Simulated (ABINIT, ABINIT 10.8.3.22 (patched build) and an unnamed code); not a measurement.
## MgS (F-43m): one GW calculation in two programs

Aim: repeat a many-body step on MgS (F-43m) in a second program.

Program: ABINIT 10.8.3.22 (patched build) and the unnamed code. Level of theory: LDA and many-body steps on it, plane waves. Results are calculated unless marked as measured.

Most raw output is cut from this account.

## Step 1: Starting point

Symmetry: F-43m, No. 216, cubic system. Conventional cell: a = 5.666 Å, b = 5.666 Å, c = 5.666 Å, α = 90.00°, β = 90.00°, γ = 90.00°. Mg has 4 S at 2.45 Å nearest. Nearest to S lie 4 Mg at 2.45 Å. Farther neighbours and most contacts between anions are not listed.

The cell and positions are those that the Materials Project relaxed with its own functionals (PBE, PBE+U or r2SCAN), kept fixed. This is not the form that MgS usually takes at ambient conditions.

## Step 2: Empty states on the mesh, 4×4×4 mesh, 89 bands

This step: ABINIT 10.8.3.22 (patched build); DFT, LDA, plane waves, norm-conserving pseudopotentials.

The sums over transitions need many empty states on a uniform mesh; this step solves for them.

run.abi

```
acell 3*1.0 Angstrom
rprim 
  -0.000000000000 2.833120046800 2.833120046800
  2.833120046800 -0.000000000000 2.833120046800
  2.833120046800 2.833120046800 -0.000000000000
ntypat 2
znucl 12 16
natom 2
typat 1 2
xred 
  0.000000000000 0.000000000000 0.000000000000
  0.750000000000 0.750000000000 0.750000000000
pp_dirpath "pseudos"
pseudos "Mg.upf, S.upf"
ecut 38
ngkpt 4 4 4
nshiftk 1
shiftk 0 0 0
kptopt 1
chksymbreak 0
iscf -2
irdden 1
istwfk *1
nband 89
nbdbuf 8
tolwfr 1e-09
nstep 60
prtvol 0
indata_prefix "in"
outdata_prefix "out"
tmpdata_prefix "tmp"
```

Launch:

```bash
> abinit run.abi > log
```

This step gave:

| Quantity | Value |
| --- | --- |
| gap | 3.165 eV |
| k of the valence top | 0, 0, 0 |
| k of the conduction bottom | 0, 0, 0 |
| least direct gap | 3.165 eV |
| k points computed | 8 |
| lowest point of the top converged band, above the valence top | 71.2669 eV |

On this mesh the gap is 3.165 eV.

The density comes from a self-consistent run that is not shown.

## Step 3: Screening, 4×4×4 mesh, 38 bands, screening to 114.3 eV

The RPA dielectric matrix is built and inverted for each q.

This step: RPA screening on LDA, plane waves, norm-conserving pseudopotentials.

run.abi, as its differences from that of step 2:

```diff
@@ -20,10 +20,11 @@
 chksymbreak 0
-iscf -2
-irdden 1
 istwfk *1
-nband 89
-nbdbuf 8
-tolwfr 1e-09
-nstep 60
-prtvol 0
+occopt 1
+irdwfk 1
+optdriver 3
+nband 38
+ecuteps 4.2
+inclvkb 2
+awtr 1
+symchi 1
 indata_prefix "in"
```

Launch:

```bash
> abinit run.abi > log
```

This step gave:

| Item | Value |
| --- | --- |
| ε∞ with local fields, on this mesh, along the program's q direction | 4.366 |
| the same without local fields | 5.145 |
| plasma frequency | 22.02 eV |
| plane waves in the screening matrix | 137 |

Local fields lower ε∞ by 15 %. On a Γ-centred mesh this coarse the value itself is usually too large, while a short band sum pulls it down.

## Step 4: ABINIT, norm-conserving, Godby-Needs plasmon pole

The self-energy is evaluated for the states that the input lists, and the levels follow from it, in one-shot runs by the linearised quasiparticle equation.

This step: G0W0 on LDA, plane waves, norm-conserving pseudopotentials.

run.abi, as its differences from that of step 3:

```diff
@@ -23,8 +23,15 @@
 irdwfk 1
-optdriver 3
+optdriver 4
 nband 38
+gwcalctyp 0
+ecutsigx 38
+symsigma 1
+nkptgw 1
+kptgw 
+  0.0000000000 0.0000000000 0.0000000000
+bdgw 
+  6 12
 ecuteps 4.2
-inclvkb 2
-awtr 1
-symchi 1
+irdscr 1
+ppmodel 1
 indata_prefix "in"
```

Launch:

```bash
> abinit run.abi > log
```

This step gave:

| Property | Result |
| --- | --- |
| G0W0 gap on the points computed | 4.926 eV |
| starting gap on the mesh | 3.165 eV |
| k of the valence top | 0, 0, 0 |
| k of the conduction bottom | 0, 0, 0 |
| Z at the valence top | 0.78 |
| Z at the conduction bottom | 0.817 |
| least direct G0W0 gap on the computed points | 4.926 eV |

The gap on the mesh goes from 3.17 eV to 4.93 eV, a correction of +1.76 eV.

## Step 5: Screening, 4×4×4 mesh, 38 bands, screening to 114.3 eV

This step: RPA screening on LDA, plane waves, norm-conserving pseudopotentials.

run.abi, as its differences from that of step 4:

```diff
@@ -23,15 +23,14 @@
 irdwfk 1
-optdriver 4
+optdriver 3
 nband 38
-gwcalctyp 0
-ecutsigx 38
-symsigma 1
-nkptgw 1
-kptgw 
-  0.0000000000 0.0000000000 0.0000000000
-bdgw 
-  6 12
 ecuteps 4.2
-irdscr 1
-ppmodel 1
+inclvkb 2
+awtr 1
+symchi 1
+gwcalctyp 2
+nfreqre 16
+freqremax 40 eV
+nfreqim 8
+spmeth 1
+nomegasf 120
 indata_prefix "in"
```

Launch:

```bash
> abinit run.abi > log
```

This step gave:

| Quantity | Value |
| --- | --- |
| ε∞ with local fields, on this mesh, along the program's q direction | 4.395 |
| the same without local fields | 5.182 |
| plasma frequency | 22.02 eV |
| plane waves in the screening matrix | 137 |

## Step 6: ABINIT, norm-conserving, contour deformation

This step: G0W0 on LDA, plane waves, norm-conserving pseudopotentials.

run.abi, as its differences from that of step 5:

```diff
@@ -23,14 +23,14 @@
 irdwfk 1
-optdriver 3
+optdriver 4
 nband 38
+gwcalctyp 2
+ecutsigx 38
+symsigma 1
+nkptgw 1
+kptgw 
+  0.0000000000 0.0000000000 0.0000000000
+bdgw 
+  6 12
 ecuteps 4.2
-inclvkb 2
-awtr 1
-symchi 1
-gwcalctyp 2
-nfreqre 16
-freqremax 40 eV
-nfreqim 8
-spmeth 1
-nomegasf 120
+irdscr 1
 indata_prefix "in"
```

Launch:

```bash
> abinit run.abi > log
```

This step gave:

```yaml
g0w0_gap_on_the_points_computed: 4.904 eV
starting_gap_on_the_mesh: 3.165 eV
k_of_the_valence_top: 0, 0, 0
k_of_the_conduction_bottom: 0, 0, 0
z_at_the_valence_top: 0.761
z_at_the_conduction_bottom: 0.805
least_direct_g0w0_gap_on_the_computed_points: 4.904 eV
```

Against G0W0 in ABINIT (4×4×4 mesh, 38 bands, screening to 114.3 eV, Godby-Needs plasmon pole), the gap moves by −0.022 eV.

## Step 7: unnamed code, norm-conserving, Godby-Needs plasmon pole

This step: unnamed code; G0W0 on LDA, plane waves, norm-conserving pseudopotentials.

Now the one-shot GW correction: screening in the RPA, then the self-energy of the levels asked for.

input.yaml

```yaml
crystal:
  lattice:
    - [0.0, 2.8331200468, 2.8331200468]
    - [2.8331200468, 0.0, 2.8331200468]
    - [2.8331200468, 2.8331200468, 0.0]
  atoms:
    - { symbol: Mg, position: [0.0, 0.0, 0.0] }
    - { symbol: S, position: [0.75, 0.75, 0.75] }
kpoints:
  mp_grid: { grid: [4, 4, 4] }
hamiltonian:
  xc: lda
  pseudopotentials: { kind: nc, accuracy: standard }
scf:
  occupations: { method: fixed }
gw:
  n_empty_bands: 30
  ecut_chi: 114.29
  qp_bands: [v2, c2]
  qp_kpoints: [[0.0, 0.0, 0.0]]
  screening: { model: godby_needs }
  pair_densities: pseudo
  plasmon_pole_fit_frequency: 22.0244
basis:
  ecutwfc: 1034.03
```

Launch:

```bash
> dft run input.yaml --threads 1 --pin off --max-ram 1382MiB --backend cpu --events-out ev --progress --plain --runs-dir out
```

Wall time 7.3 s (1 thread); peak memory 0.29 GiB.

Numbers from this step:

| Property | Result |
| --- | --- |
| G0W0 gap on the points computed | 4.913 eV |
| starting gap on the mesh | 3.157 eV |
| Z at the valence top | 0.7776 |
| Z at the conduction bottom | 0.8159 |
| k of the valence top | 0, 0, 0 |
| k of the conduction bottom | 0, 0, 0 |
| gap by the linearised equation | 4.926 eV |

Against G0W0 in ABINIT (4×4×4 mesh, 38 bands, screening to 114.3 eV, Godby-Needs plasmon pole), the gap moves by −0.013 eV.

## Step 8: unnamed code, PAW, contour deformation

This step: G0W0 on LDA, plane waves, PAW.

input.yaml, the sections that differ from step 7:

```yaml
hamiltonian:
  xc: lda
gw:
  n_empty_bands: 30
  ecut_chi: 114.29
  qp_bands: [v2, c2]
  qp_kpoints: [[0.0, 0.0, 0.0]]
  screening: { model: contour_deformation }
# crystal, kpoints, scf: as in step 7
# basis: removed
```

It took 3.5 s on 1 thread; peak memory 0.26 GiB.

Numbers from this step:

| Item | Value |
| --- | --- |
| G0W0 gap on the points computed | 4.699 eV |
| starting gap on the mesh | 3.164 eV |
| Z at the valence top | 0.7641 |
| Z at the conduction bottom | 0.8068 |
| k of the valence top | 0, 0, 0 |
| k of the conduction bottom | 0, 0, 0 |
| gap by the linearised equation | 4.715 eV |

Against G0W0 in ABINIT (4×4×4 mesh, 38 bands, screening to 114.3 eV, contour deformation), the gap moves by −0.205 eV.

## Step 9: unnamed code, norm-conserving, contour deformation

This step: G0W0 on LDA, plane waves, norm-conserving pseudopotentials.

input.yaml, as its differences from that of step 8:

```diff
@@ -12,2 +12,3 @@
   xc: lda
+  pseudopotentials: { kind: nc, accuracy: standard }
 scf:
@@ -20 +21,4 @@
   screening: { model: contour_deformation }
+  pair_densities: pseudo
+basis:
+  ecutwfc: 1034.03
```

Wall time 7.8 s (1 thread); peak memory 0.27 GiB.

Numbers from this step:

```yaml
g0w0_gap_on_the_points_computed: 4.898 eV
starting_gap_on_the_mesh: 3.157 eV
k_of_the_valence_top: 0, 0, 0
k_of_the_conduction_bottom: 0, 0, 0
gap_by_the_linearised_equation: 4.918 eV
```

Against G0W0 in ABINIT (4×4×4 mesh, 38 bands, screening to 114.3 eV, contour deformation), the gap moves by −0.006 eV.

## Step 10: Side by side

Times are wall times on the hardware named with each run, good to a factor of about two.

| run | mesh | bands | screening cutoff (eV) | DFT gap (eV) | gap on the mesh (eV) | direct (eV) | ε∞ used | time |
| --- | --- | --- | --- | --- | --- | --- | --- | --- |
| ABINIT, norm-conserving, Godby-Needs plasmon pole | 4×4×4 | 38 | 114.3 | 3.165 | 4.926 | 4.926 | 4.37 | - |
| ABINIT, norm-conserving, contour deformation | 4×4×4 | 38 | 114.3 | 3.165 | 4.904 | 4.904 | 4.40 | - |
| unnamed code, norm-conserving, Godby-Needs plasmon pole | 4×4×4 | 38 | 114.29 | 3.157 | 4.913 | - | 4.38 | 7.3 s |
| unnamed code, PAW, contour deformation | 4×4×4 | 38 | 114.29 | 3.164 | 4.699 | - | 4.38 | 3.5 s |
| unnamed code, norm-conserving, contour deformation | 4×4×4 | 38 | 114.29 | 3.157 | 4.898 | - | 4.38 | 7.8 s |

## Step 11: Results

| Property | Result |
| --- | --- |
| ABINIT, norm-conserving, Godby-Needs plasmon pole | 4.926 eV |
| ABINIT, norm-conserving, contour deformation | 4.904 eV |
| unnamed code, norm-conserving, Godby-Needs plasmon pole | 4.913 eV |
| unnamed code, PAW, contour deformation | 4.699 eV |
| unnamed code, norm-conserving, contour deformation | 4.898 eV |
| known limits | not at the basis limit; coarse k mesh |

unnamed code, norm-conserving, Godby-Needs plasmon pole lies −0.013 eV from ABINIT, norm-conserving, Godby-Needs plasmon pole; the starts differ by −0.008 eV and the shifts by −0.005 eV. The unnamed code solves the quasiparticle equation for its root while ABINIT linearises it; linearised, the unnamed code gives 4.926 eV, −0.0004 eV from ABINIT. The unnamed code, PAW, contour deformation lies −0.205 eV from ABINIT, norm-conserving, contour deformation; the starts differ by −0.001 eV and the shifts by −0.204 eV. The unnamed code solves the quasiparticle equation for its root while ABINIT linearises it; linearised, the unnamed code gives 4.715 eV, −0.189 eV from ABINIT. The unnamed code, norm-conserving, contour deformation lies −0.006 eV from ABINIT, norm-conserving, contour deformation; the starts differ by −0.008 eV and the shifts by +0.002 eV. The unnamed code solves the quasiparticle equation for its root while ABINIT linearises it; linearised, the unnamed code gives 4.918 eV, +0.014 eV from ABINIT. Rows with PAW differ in potentials and in the treatment of core-valence exchange; only pairs with norm-conserving files and the same frequency model test the programs themselves. The unnamed code builds its density on the GW mesh itself and its time holds the whole chain; ABINIT read a density from a denser mesh. Bands and cutoff are finite, so the gap is not at the basis limit. The miss can reach some tenths of an eV and take either sign; the mesh is an error of its own. In the G0W0 runs levels were corrected at 1 k point alone, so a gap called «on the mesh» is the least over those, and an edge elsewhere would be missed. The 4×4×4 mesh is coarse for this cell (its supercell is 16 Å along the shortest edge). The RPA ε∞ on it, from the LDA start, is 4.38; such meshes misread the long-range screening, most where the gap is narrow.

[Paths, hosts, dates, memory and timing lines, banners, echoed tables and standing remarks are left out of the program output.]

[Logs are printed without paths, hosts, clocks, repeated set-up lines and the standing remarks that a program may print on its own settings, such as how far it seeks lower states.]

[Runs of the session that timed out or met a known fault of the program may be left out.]

[Hosts, paths, dates, database ids (printed as entryN), source tags and the programs' standing remarks are cut or masked in the printed files.]

[G0W0 gaps are taken among the corrected bands and points alone; a level outside them can change the order at an edge.]

[Where the unnamed code stands beside ABINIT at settings called matched, ABINIT's density can come from a denser mesh and the files from another edition; pairs whose starting gaps differed by over 0.03 eV were left out, so agreement reads better than it is.]
